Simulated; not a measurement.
# GdCuSeO: which magnetic order is lowest

Wanted: the moments of GdCuSeO and the energy of each order that was tried.

Method: PBEsol with U = 6 eV on Cu d and U = 6 eV on Gd f; plane-wave spin-polarised DFT, collinear, default PAW files, self-consistent single point.

### 1. The starting structure

The structure is tetragonal, space group P4/nmm (No. 129). Conventional cell: a = 3.936 Å, b = 3.936 Å, c = 8.789 Å, α = 90.00°, β = 90.00°, γ = 90.00°. Nearest to Gd lie 4 O at 2.29 Å and 4 Se at 3.24 Å. Nearest to Cu lie 4 Se at 2.52 Å and 4 Cu at 2.78 Å. Nearest to Se lie 4 Cu at 2.52 Å and 4 Gd at 3.24 Å. Nearest to O lie 4 Gd at 2.29 Å. Farther neighbours and most contacts between anions are not listed.

### 2. Run 1 (ferro ++++)

The first start has every moment pointing the same way.

Input file input.yaml:

```yaml
crystal:
  lattice:
    - [3.936065, 0.0, 0.0]
    - [0.0, 3.936065, 0.0]
    - [0.0, 0.0, 8.788661]
  atoms:
    - { symbol: Gd, position: [0.0, 0.5, 0.867727], spin: 7.0 }
    - { symbol: Gd, position: [0.5, 0.0, 0.132273], spin: 7.0 }
    - { symbol: Cu, position: [0.0, 0.0, 0.5], spin: 1.0 }
    - { symbol: Cu, position: [0.5, 0.5, 0.5], spin: 1.0 }
    - { symbol: Se, position: [0.0, 0.5, 0.320519] }
    - { symbol: Se, position: [0.5, 0.0, 0.679481] }
    - { symbol: O, position: [0.5, 0.5, 0.0] }
    - { symbol: O, position: [0.0, 0.0, 0.0] }
magnetization:
  spin_polarized: true
kpoints:
  mp_grid: { grid: [6, 6, 4] }
hamiltonian:
  xc: pbesol
  hubbard:
    sites:
      - { species: Cu, l: d, u_eff: 6.0 }
      - { species: Gd, l: f, u_eff: 6.0 }
    projectors: ortho-atomic
scf:
  occupations: { method: fermi_dirac, width: 0.1 }
checkpoint:
  write: ground.run
  compress: false
  write_wavefunctions: false
  write_every: 100000
```

Started as:

```console
$ dft run input.yaml --threads 4 --pin off --max-ram 8192MiB --backend cpu --events-out ev --progress --plain --runs-dir out
```

Numbers of over 12 decimals in the logs are rounded to 6 here.

Output:

```text
Engine: dft, x86_64-unknown-linux-gnu
Pseudopotentials: kind: paw
Pseudopotential: Gd, paw, valence charge 18, recommended cutoff 420 eV (normal), Gd.paw
Pseudopotential: Cu, paw, valence charge 19, recommended cutoff 420 eV (normal), Cu.paw
Pseudopotential: Se, paw, valence charge 16, recommended cutoff 420 eV (normal), Se.paw
Pseudopotential: O, paw, valence charge 6, recommended cutoff 420 eV (normal), O.paw
Functional definition: PBEsol
  exchange = pbesol_x
  correlation = pbesol_c
Crystal: 8 atoms, lattice volume = 136.159 Å³
Basis set: ecut = 420 eV, 2685 PW (Γ)
Bands: 81, of which v1, the nominal top of the filled ones, is band 59 counted from 1 (58 counted from 0)
Symmetry: 16 space group operations
Space group: P4/nmm (ITA 129), of the structure as read, at distance tolerance 5.1e-5 Å
Magnetic group: BNS 129.411 (UNI 1071), of the structure as read, at distance tolerance 5.1e-5 Å
k-points: 30 of 144
Non-local potential: Gd, projectors of the file, l = 0: 3, l = 1: 2, l = 2: 2, l = 3: 3
Non-local potential: Cu, projectors of the file, l = 0: 3, l = 1: 2, l = 2: 3, l = 3: 1
Non-local potential: Se, projectors of the file, l = 0: 2, l = 1: 2, l = 2: 3, l = 3: 1
Non-local potential: O, projectors of the file, l = 0: 2, l = 1: 2, l = 2: 1
PAW form: soft (Blöchl's): semilocal exchange-correlation on the pseudo side does not see the compensation charge
PAW frozen core: Gd, regenerated for the run's functional, and the local potential with it (the file was generated under x = pbe(κ = 0.804, μ = 0.219515), c = pbe(β = 0.066725))
PAW frozen core: Cu, regenerated for the run's functional, and the local potential with it (the file was generated under x = pbe(κ = 0.804, μ = 0.219515), c = pbe(β = 0.066725))
PAW frozen core: Se, regenerated for the run's functional, and the local potential with it (the file was generated under x = pbe(κ = 0.804, μ = 0.219515), c = pbe(β = 0.066725))
PAW frozen core: O, regenerated for the run's functional, and the local potential with it (the file was generated under x = pbe(κ = 0.804, μ = 0.219515), c = pbe(β = 0.066725))
PAW one-centre angular grid: Gd, 590 points (default); XC on 64 Gauss nodes
PAW one-centre angular grid: Cu, 590 points (default); XC on 64 Gauss nodes
PAW one-centre angular grid: Se, 590 points (default); XC on 64 Gauss nodes
PAW one-centre angular grid: O, 110 points (default); XC on 64 Gauss nodes
Initial density: superposition of atomic densities (chi_scale 0.1, normalization cell, long waves kept (reshape's long-wave potential 0.03 eV rms))
Starting moments: Σ|m| = 16 μB on 4 of 8 sites
Initial wavefunctions: pseudopotential atomic-orbital guess
Functional: x = pbesol(κ = 0.804, μ = 0.123457), c = pbesol(β = 0.046)
SCF iter   1: F=—  HF=-43617.450110 eV  |F-HF|=—  |Δ(HF+E_count)|=         —  Δρ=1.06e-1 (↑9.29e-2 ↓1.06e-1)  dr2=6.53e1  dr2_m=5.00e-1  M=14.153 μB ∫|m|=14.459 μB  β_m=0.30  ethr=3.10e-3  ⟨swp⟩=5.3  Hψ=15814  notcnv=0  defer=5
Mixer restart at iter 1: flushing history
preconditioner: auto → Kerker (q_TF=auto, 2.664 Å⁻¹)  [metal: Δε(μ)=0.045 eV  Ē_g=11.684 eV  σ=0.100 eV  W_gap=0.11  n_scr=38 (ndim 8)  ℏωp=28.1 eV  f_vac=0.000  D(μ)=7.02/eV (n_scr^D=56)]
spin=Collinear: Kerker preconditioning applied to the charge; magnetization (m = ρ↑ − ρ↓) channel mixes plain (no charge-response kernel on spin).
SCF iter   2: F=—  HF=-43613.095949 eV  |F-HF|=—  |Δ(HF+E_count)|=    4.35e0  Δρ=3.30e-2 (↑3.29e-2 ↓3.30e-2)  dr2=4.38e0  dr2_m=4.76e-1  M=13.977 μB ∫|m|=14.165 μB  β_m=0.29  ethr=3.10e-3  ⟨swp⟩=3.0  Hψ=12057  notcnv=0  defer=164
SCF iter   3: F=—  HF=-43612.377747 eV  |F-HF|=—  |Δ(HF+E_count)|=   7.18e-1  Δρ=2.27e-2 (↑2.27e-2 ↓1.92e-2)  dr2=3.75e0  dr2_m=3.12e-1  M=13.982 μB ∫|m|=14.163 μB  β_m=0.44  ethr=3.10e-3  ⟨swp⟩=2.0  Hψ=7521  notcnv=0  defer=404
SCF iter   4: F=—  HF=-43612.821770 eV  |F-HF|=—  |Δ(HF+E_count)|=   4.44e-1  Δρ=1.23e-2 (↑1.23e-2 ↓1.18e-2)  dr2=1.23e0  dr2_m=1.03e-1  M=13.999 μB ∫|m|=14.243 μB  β_m=0.56  ethr=3.10e-3  ⟨swp⟩=2.4  Hψ=6854  notcnv=0  defer=379
SCF iter   5: F=—  HF=-43613.065593 eV  |F-HF|=—  |Δ(HF+E_count)|=   2.44e-1  Δρ=3.72e-3 (↑3.72e-3 ↓3.01e-3)  dr2=2.97e-1  dr2_m=5.27e-3  M=14.000 μB ∫|m|=14.251 μB  β_m=0.57  ethr=1.04e-3  ⟨swp⟩=2.7  Hψ=8479  notcnv=0  defer=338
SCF iter   6: F=—  HF=-43613.036897 eV  |F-HF|=—  |Δ(HF+E_count)|=   2.87e-2  Δρ=2.88e-3 (↑2.11e-3 ↓2.88e-3)  dr2=1.82e-1  dr2_m=3.02e-3  M=14.000 μB ∫|m|=14.259 μB  β_m=0.77  ethr=2.52e-4  ⟨swp⟩=1.5  Hψ=5769  notcnv=0  defer=351
SCF iter   7: F=—  HF=-43613.011103 eV  |F-HF|=—  |Δ(HF+E_count)|=   2.58e-2  Δρ=2.46e-3 (↑1.75e-3 ↓2.46e-3)  dr2=6.98e-2  dr2_m=3.10e-4  M=14.000 μB ∫|m|=14.263 μB  β_m=0.76  ethr=1.54e-4  ⟨swp⟩=2.0  Hψ=5638  notcnv=0  defer=384
SCF iter   8: F=—  HF=-43613.002477 eV  |F-HF|=—  |Δ(HF+E_count)|=   8.63e-3  Δρ=2.06e-3 (↑1.46e-3 ↓2.06e-3)  dr2=2.50e-2  dr2_m=3.23e-4  M=14.000 μB ∫|m|=14.263 μB  β_m=0.78  ethr=5.91e-5  ⟨swp⟩=1.1  Hψ=5230  notcnv=0  defer=384
SCF iter   9: F=—  HF=-43612.999446 eV  |F-HF|=—  |Δ(HF+E_count)|=   3.03e-3  Δρ=8.00e-4 (↑4.10e-4 ↓8.00e-4)  dr2=3.95e-3  dr2_m=8.44e-5  M=14.000 μB ∫|m|=14.259 μB  β_m=0.87  ethr=2.12e-5  ⟨swp⟩=1.4  Hψ=5287  notcnv=0  defer=395
SCF iter  10: F=—  HF=-43612.998765 eV  |F-HF|=—  |Δ(HF+E_count)|=   6.81e-4  Δρ=3.35e-4 (↑2.64e-4 ↓3.35e-4)  dr2=3.65e-4  dr2_m=4.37e-6  M=14.000 μB ∫|m|=14.256 μB  β_m=0.85  ethr=3.35e-6  ⟨swp⟩=2.1  Hψ=7759  notcnv=0  defer=421
SCF iter  11: F=—  HF=-43612.998868 eV  |F-HF|=—  |Δ(HF+E_count)|=   1.03e-4  Δρ=1.69e-4 (↑1.60e-4 ↓1.69e-4)  dr2=1.23e-4  dr2_m=6.52e-7  M=14.000 μB ∫|m|=14.257 μB  β_m=0.84  ethr=3.09e-7  ⟨swp⟩=2.3  Hψ=7588  notcnv=0  defer=419
SCF iter  12: F=—  HF=-43612.998879 eV  |F-HF|=—  |Δ(HF+E_count)|=   1.12e-5  Δρ=1.90e-4 (↑1.90e-4 ↓1.77e-4)  dr2=1.36e-4  dr2_m=6.72e-8  M=14.000 μB ∫|m|=14.257 μB  β_m=0.65  ethr=1.05e-7  ⟨swp⟩=2.0  Hψ=8398  notcnv=0  defer=417
SCF iter  13: F=—  HF=-43612.998844 eV  |F-HF|=—  |Δ(HF+E_count)|=   3.49e-5  Δρ=2.85e-5 (↑2.51e-5 ↓2.85e-5)  dr2=4.44e-6  dr2_m=4.04e-8  M=14.000 μB ∫|m|=14.257 μB  β_m=0.83  ethr=1.05e-7  ⟨swp⟩=2.0  Hψ=8169  notcnv=0  defer=419
SCF iter  14: F=—  HF=-43612.998844 eV  |F-HF|=—  |Δ(HF+E_count)|=   1.51e-7  Δρ=1.26e-5 (↑1.05e-5 ↓1.26e-5)  dr2=6.42e-7  dr2_m=1.21e-8  M=14.000 μB ∫|m|=14.257 μB  β_m=0.91  ethr=3.76e-9  ⟨swp⟩=2.5  Hψ=7168  notcnv=0  defer=419
SCF iter  15: F=-43612.998844 eV  HF=-43612.998844 eV  |F-HF|=7.29e-8  |Δ(HF+E_count)|=   3.19e-8  Δρ=4.31e-6 (↑4.31e-6 ↓3.91e-6)  dr2=8.33e-8  dr2_m=6.14e-10  M=14.000 μB ∫|m|=14.257 μB  ethr=8.47e-11  ⟨swp⟩=2.0  Hψ=14202  notcnv=0
SCF 1 converged in 15 iterations: F = -43612.998844 eV  dr2 = 8.33e-8
  greatest PAW one-centre occupation: 1.000 electrons in one spin orbital (limit 2), on the Cu atom at site 3 (counted from 0), in its partial waves of l = 0
SCF converged after 15 iterations
Magnetization: 14.0000 μB (66.0000 up, 52.0000 down)
Absolute magnetization: 14.2556 μB (∫|ρ↑−ρ↓|, with the PAW one-centre terms)
Spin contamination: 0.0169 ħ² per cell (⟨S²⟩ above its minimum at these occupations)
Per-site moments (μB) at R_I (Å): [(6.852175, 0.942864), (6.852175, 0.942864), (-0.00362782, 1.040395), (-0.00362782, 1.040395), (-0.013160, 1.040395), (-0.013160, 1.040395), (-0.037252, 0.942864), (-0.037252, 0.942864)]
Free energy (F): -43612.998844 eV
Harris-Foulkes:  -43612.998844 eV  (|F-HF|=7.29e-8)
Internal energy: -43612.998816 eV  (E = F + TS)
E sigma→0 (E₀):  -43612.998830 eV
Entropy (-TS):   -0.000027 eV (-0.003 meV/atom)
Fermi energy:    13.220970 eV
--- Per-component energies (eV) ---
  E_band       = -1544.607012
  E_kinetic    = 2001.176463
  E_local      = -19687.375113  (includes V_loc(G=0)·N_el)
  E_nonlocal   = 304.185441
  E_hartree    = 8925.485626
  E_xc         = -995.116934
  E_vxc        = -1120.639905  (∫ρ·V_xc dr)
  E_hubbard    = 0.995749  (on-site DFT+U / exact-exchange correction)
  E_vhub       = -99.724052  (the Hubbard potential's part of the band-sum identity)
  E_paw        = -20011.550198  (= ΣΔE_a)
  E_vpaw       = -793.180895  (= ΣTr[D̂ρ^β])
  E_aug_tail   = 0.004262  (compensation charges beyond the density's cutoff)
  E_ewald      = -14154.626335
  E_core_change = 3.822223  (= ΣΔE_core)
  E_smearing   = -0.000027  (= −TS)
  E_closure    = 0.000000  (closes the sum)
  Σ components = -43612.998844   (vs F -43612.998844, Δ=0.00e0)
Occupation matrices written to <dir>
```

Run time: 13 s. Hardware: 4 threads of INTEL XEON PLATINUM 8581C at 2.10GHz (Emerald Rapids), shared host; peak memory 1.1 GiB.

The column dr2 measures how far the density is from self-consistency, as an energy; F and HF (Harris–Foulkes) agree once it is small.

Site moment by atom:

```csv
atom,site moment (μB)
Gd1,6.85
Gd2,6.85
Cu3,0.00
Cu4,0.00
Se5,-0.01
Se6,-0.01
O7,-0.04
O8,-0.04
```

The run ends ferromagnetic, with moments up to 6.85 μB; some typed moments fell under 0.15 μB.

### 3. Run 2 (antiferro +−+−)

Now an order with opposed moments, at the same cutoff and smearing.

The shells start from the occupation matrices of the lowest run so far, in the hope that the orders share one orbital state.

Input file input.yaml:

```yaml
crystal:
  lattice:
    - [3.936065, 0.0, 0.0]
    - [0.0, 3.936065, 0.0]
    - [0.0, 0.0, 8.788661]
  atoms:
    - { symbol: Gd, position: [0.0, 0.5, 0.867727], spin: 7.0 }
    - { symbol: Gd, position: [0.5, 0.0, 0.132273], spin: -7.0 }
    - { symbol: Cu, position: [0.0, 0.0, 0.5], spin: 1.0 }
    - { symbol: Cu, position: [0.5, 0.5, 0.5], spin: -1.0 }
    - { symbol: Se, position: [0.0, 0.5, 0.320519] }
    - { symbol: Se, position: [0.5, 0.0, 0.679481] }
    - { symbol: O, position: [0.5, 0.5, 0.0] }
    - { symbol: O, position: [0.0, 0.0, 0.0] }
magnetization:
  spin_polarized: true
kpoints:
  mp_grid: { grid: [6, 6, 4] }
hamiltonian:
  xc: pbesol
  hubbard:
    occupation_matrices:
      a0_more:
        matrix:
          - [0.998, 0.0, 0.0, 0.0, 0.0, 0.0, 0.0]
          - [0.0, 0.998, 0.0, 0.0, 0.0, 0.0, 0.0]
          - [0.0, 0.0, 0.998, 0.0, 0.0, 0.0, 0.0]
          - [0.0, 0.0, 0.0, 0.998, 0.0, 0.0, 0.0]
          - [0.0, 0.0, 0.0, 0.0, 0.998, 0.0, 0.0]
          - [0.0, 0.0, 0.0, 0.0, 0.0, 0.998, 0.0]
          - [0.0, 0.0, 0.0, 0.0, 0.0, 0.0, 0.998]
      a0_less:
        matrix:
          - [0.0073, 0.0, 0.0, 0.0, 0.0, 0.0, 0.0]
          - [0.0, 0.0052, 0.0, 0.0, 0.0, -0.0009, 0.0]
          - [0.0, 0.0, 0.0052, 0.0, 0.0, 0.0, 0.0009]
          - [0.0, 0.0, 0.0, 0.0162, 0.0, 0.0, 0.0]
          - [0.0, 0.0, 0.0, 0.0, 0.0082, 0.0, 0.0]
          - [0.0, -0.0009, 0.0, 0.0, 0.0, 0.0091, 0.0]
          - [0.0, 0.0, 0.0009, 0.0, 0.0, 0.0, 0.0091]
      a1_more:
        matrix:
          - [0.998, 0.0, 0.0, 0.0, 0.0, 0.0, 0.0]
          - [0.0, 0.998, 0.0, 0.0, 0.0, 0.0, 0.0]
          - [0.0, 0.0, 0.998, 0.0, 0.0, 0.0, 0.0]
          - [0.0, 0.0, 0.0, 0.998, 0.0, 0.0, 0.0]
          - [0.0, 0.0, 0.0, 0.0, 0.998, 0.0, 0.0]
          - [0.0, 0.0, 0.0, 0.0, 0.0, 0.998, 0.0]
          - [0.0, 0.0, 0.0, 0.0, 0.0, 0.0, 0.998]
      a1_less:
        matrix:
          - [0.0073, 0.0, 0.0, 0.0, 0.0, 0.0, 0.0]
          - [0.0, 0.0052, 0.0, 0.0, 0.0, -0.0009, 0.0]
          - [0.0, 0.0, 0.0052, 0.0, 0.0, 0.0, 0.0009]
          - [0.0, 0.0, 0.0, 0.0162, 0.0, 0.0, 0.0]
          - [0.0, 0.0, 0.0, 0.0, 0.0082, 0.0, 0.0]
          - [0.0, -0.0009, 0.0, 0.0, 0.0, 0.0091, 0.0]
          - [0.0, 0.0, 0.0009, 0.0, 0.0, 0.0, 0.0091]
      a2_more:
        matrix:
          - [0.9933, 0.0, 0.0, 0.0, 0.0]
          - [0.0, 0.988, 0.0, 0.0, 0.0]
          - [0.0, 0.0, 0.988, 0.0, 0.0]
          - [0.0, 0.0, 0.0, 0.9901, 0.0]
          - [0.0, 0.0, 0.0, 0.0, 0.9917]
      a2_less:
        matrix:
          - [0.9935, 0.0, 0.0, 0.0, 0.0]
          - [0.0, 0.9875, 0.0, 0.0, 0.0]
          - [0.0, 0.0, 0.9875, 0.0, 0.0]
          - [0.0, 0.0, 0.0, 0.9899, 0.0]
          - [0.0, 0.0, 0.0, 0.0, 0.9912]
      a3_more:
        matrix:
          - [0.9933, 0.0, 0.0, 0.0, 0.0]
          - [0.0, 0.988, 0.0, 0.0, 0.0]
          - [0.0, 0.0, 0.988, 0.0, 0.0]
          - [0.0, 0.0, 0.0, 0.9901, 0.0]
          - [0.0, 0.0, 0.0, 0.0, 0.9917]
      a3_less:
        matrix:
          - [0.9935, 0.0, 0.0, 0.0, 0.0]
          - [0.0, 0.9875, 0.0, 0.0, 0.0]
          - [0.0, 0.0, 0.9875, 0.0, 0.0]
          - [0.0, 0.0, 0.0, 0.9899, 0.0]
          - [0.0, 0.0, 0.0, 0.0, 0.9912]
    sites:
      - { site: 0, l: f, u_eff: 6.0, starting_ns: [{ spin: up, occupation_matrix: a0_more }, { spin: down, occupation_matrix: a0_less }] }
      - { site: 1, l: f, u_eff: 6.0, starting_ns: [{ spin: up, occupation_matrix: a1_less }, { spin: down, occupation_matrix: a1_more }] }
      - { site: 2, l: d, u_eff: 6.0, starting_ns: [{ spin: up, occupation_matrix: a2_more }, { spin: down, occupation_matrix: a2_less }] }
      - { site: 3, l: d, u_eff: 6.0, starting_ns: [{ spin: up, occupation_matrix: a3_less }, { spin: down, occupation_matrix: a3_more }] }
    projectors: ortho-atomic
scf:
  occupations: { method: fermi_dirac, width: 0.1 }
  lower_state_search: "off"
checkpoint:
  write: ground.run
  compress: false
  write_wavefunctions: false
  write_every: 100000
```

Output:

```text
[...]
Crystal: 8 atoms, lattice volume = 136.159 Å³
Basis set: ecut = 420 eV, 2685 PW (Γ)
Bands: 81, of which v1, the nominal top of the filled ones, is band 59 counted from 1 (58 counted from 0)
Symmetry: 4 space group operations
[...]
k-points: 48 of 144 (time reversal used)
[...]
Starting moments: Σ|m| = 16 μB on 4 of 8 sites
Starting magnetic order: antiferromagnet; an inversion exchanges its spin sublattices: spin-degenerate at every k-point
[...]
SCF iter   1: F=—  HF=-43618.720393 eV  |F-HF|=—  |Δ(HF+E_count)|=         —  Δρ=2.22e-1 (↑2.22e-1 ↓2.22e-1)  dr2=3.49e2  dr2_m=8.60e0  M=-0.000 μB ∫|m|=12.101 μB  β_m=0.30  ethr=3.10e-3  ⟨swp⟩=5.1  Hψ=25852  notcnv=0  defer=68
[...]
SCF iter   2: F=—  HF=-43624.601346 eV  |F-HF|=—  |Δ(HF+E_count)|=    5.88e0  Δρ=1.15e-1 (↑1.15e-1 ↓1.15e-1)  dr2=2.06e1  dr2_m=6.89e0  M=-0.000 μB ∫|m|=14.234 μB  β_m=0.30  ethr=3.10e-3  ⟨swp⟩=6.7  Hψ=23257  notcnv=0  defer=364
[...]
spin=Collinear: Resta preconditioning applied to the charge; magnetization (m = ρ↑ − ρ↓) channel mixes plain (no charge-response kernel on spin).
SCF iter   3: F=—  HF=-43613.317218 eV  |F-HF|=—  |Δ(HF+E_count)|=    1.13e1  Δρ=6.79e-2 (↑6.79e-2 ↓6.79e-2)  dr2=3.40e0  dr2_m=4.15e0  M=-0.000 μB ∫|m|=14.308 μB  β_m=0.30  ethr=3.10e-3  ⟨swp⟩=3.8  Hψ=18593  notcnv=0  defer=1346
[...]
SCF iter   6: F=—  HF=-43612.938154 eV  |F-HF|=—  |Δ(HF+E_count)|=   4.87e-2  Δρ=2.50e-2 (↑2.50e-2 ↓2.50e-2)  dr2=1.09e-1  dr2_m=7.57e-1  M=-0.000 μB ∫|m|=14.263 μB  β_m=0.30  ethr=1.98e-4  ⟨swp⟩=4.1  Hψ=13914  notcnv=0  defer=954
[...]
spin-set hold released at iteration 6 (site moments contracting): the magnetisation degrees of freedom join the quasi-Newton model from the next iteration; the mixer history was flushed
SCF iter   7: F=—  HF=-43612.969098 eV  |F-HF|=—  |Δ(HF+E_count)|=   3.09e-2  Δρ=1.80e-2 (↑1.80e-2 ↓1.80e-2)  dr2=5.37e-2  dr2_m=3.96e-1  M=-0.000 μB ∫|m|=14.252 μB  β_m=0.65  ethr=9.23e-5  ⟨swp⟩=2.4  Hψ=9598  notcnv=0  defer=934
[...]
SCF iter  15: F=-43613.002582 eV  HF=-43613.002583 eV  |F-HF|=3.18e-8  |Δ(HF+E_count)|=   4.63e-9  Δρ=3.63e-6 (↑3.63e-6 ↓2.91e-6)  dr2=4.37e-8  dr2_m=3.75e-10  M=0.000 μB ∫|m|=14.216 μB  ethr=8.47e-11  ⟨swp⟩=9.4  Hψ=34603  notcnv=0
SCF 1 converged in 15 iterations: F = -43613.002582 eV  dr2 = 4.37e-8
[...]
SCF converged after 15 iterations
Magnetization: 0.0000 μB (59.0000 up, 59.0000 down)
Absolute magnetization: 14.2171 μB (∫|ρ↑−ρ↓|, with the PAW one-centre terms)
[...]
Per-site moments (μB) at R_I (Å): [(6.853121, 0.942864), (-6.853121, 0.942864), (-6.118054632034532e-7, 1.040395), (5.979800692130859e-7, 1.040395), (0.011699, 1.040395), (-0.011699, 1.040395), (2.3851098322725807e-8, 0.942864), (-2.3226628303099802e-8, 0.942864)]
Free energy (F): -43613.002582 eV
[...]
Internal energy: -43613.002557 eV  (E = F + TS)
E sigma→0 (E₀):  -43613.002570 eV
Entropy (-TS):   -0.000025 eV (-0.003 meV/atom)
Fermi energy:    13.229888 eV
[...]
--- Specified on-site occupations, and those of the state reported ---
  electrons in the specified blocks: 33.8940 specified, 33.9063 found
  site 1 (l=f) ↓: largest change of an orbital's occupation 0.0011; electrons 6.9860 specified, 6.9918 found; spectral distance 0.0023
  site 0 (l=f) ↑: largest change of an orbital's occupation 0.0011; electrons 6.9860 specified, 6.9918 found; spectral distance 0.0023
  site 3 (l=d) ↓: largest change of an orbital's occupation 0.0003; electrons 4.9511 specified, 4.9503 found; spectral distance 0.0005
  site 2 (l=d) ↑: largest change of an orbital's occupation 0.0003; electrons 4.9511 specified, 4.9503 found; spectral distance 0.0005
[...]
Occupation matrices written to <dir>
```

Elapsed: 29 s, on 4 threads; peak memory 1.3 GiB; 1.8 min of CPU time.

Site moment by atom:

```csv
atom,site moment (μB)
Gd1,6.85
Gd2,-6.85
Cu3,0.00
Cu4,0.00
Se5,0.01
Se6,-0.01
O7,0.00
O8,0.00
```

The run ends antiferromagnetic, with moments up to 6.85 μB; some typed moments fell under 0.15 μB, 0.467 meV an atom below the first run in free energy.

(Continued in part 2 of 3.)

[Logs and program files are shortened in this print: banners, set-up blocks, solver, clock and traceback lines can be left out without a mark of their own.]

[Logs are printed without paths, hosts, clocks, repeated set-up lines and the standing remarks that a program may print on its own settings, such as how far it seeks lower states.]

[Hosts, paths, dates, database ids (printed as entryN), source tags and the programs' standing remarks are cut or masked in the printed files.]

[Where a cell is said to come from a database of computed structures, the database is the Materials Project.]
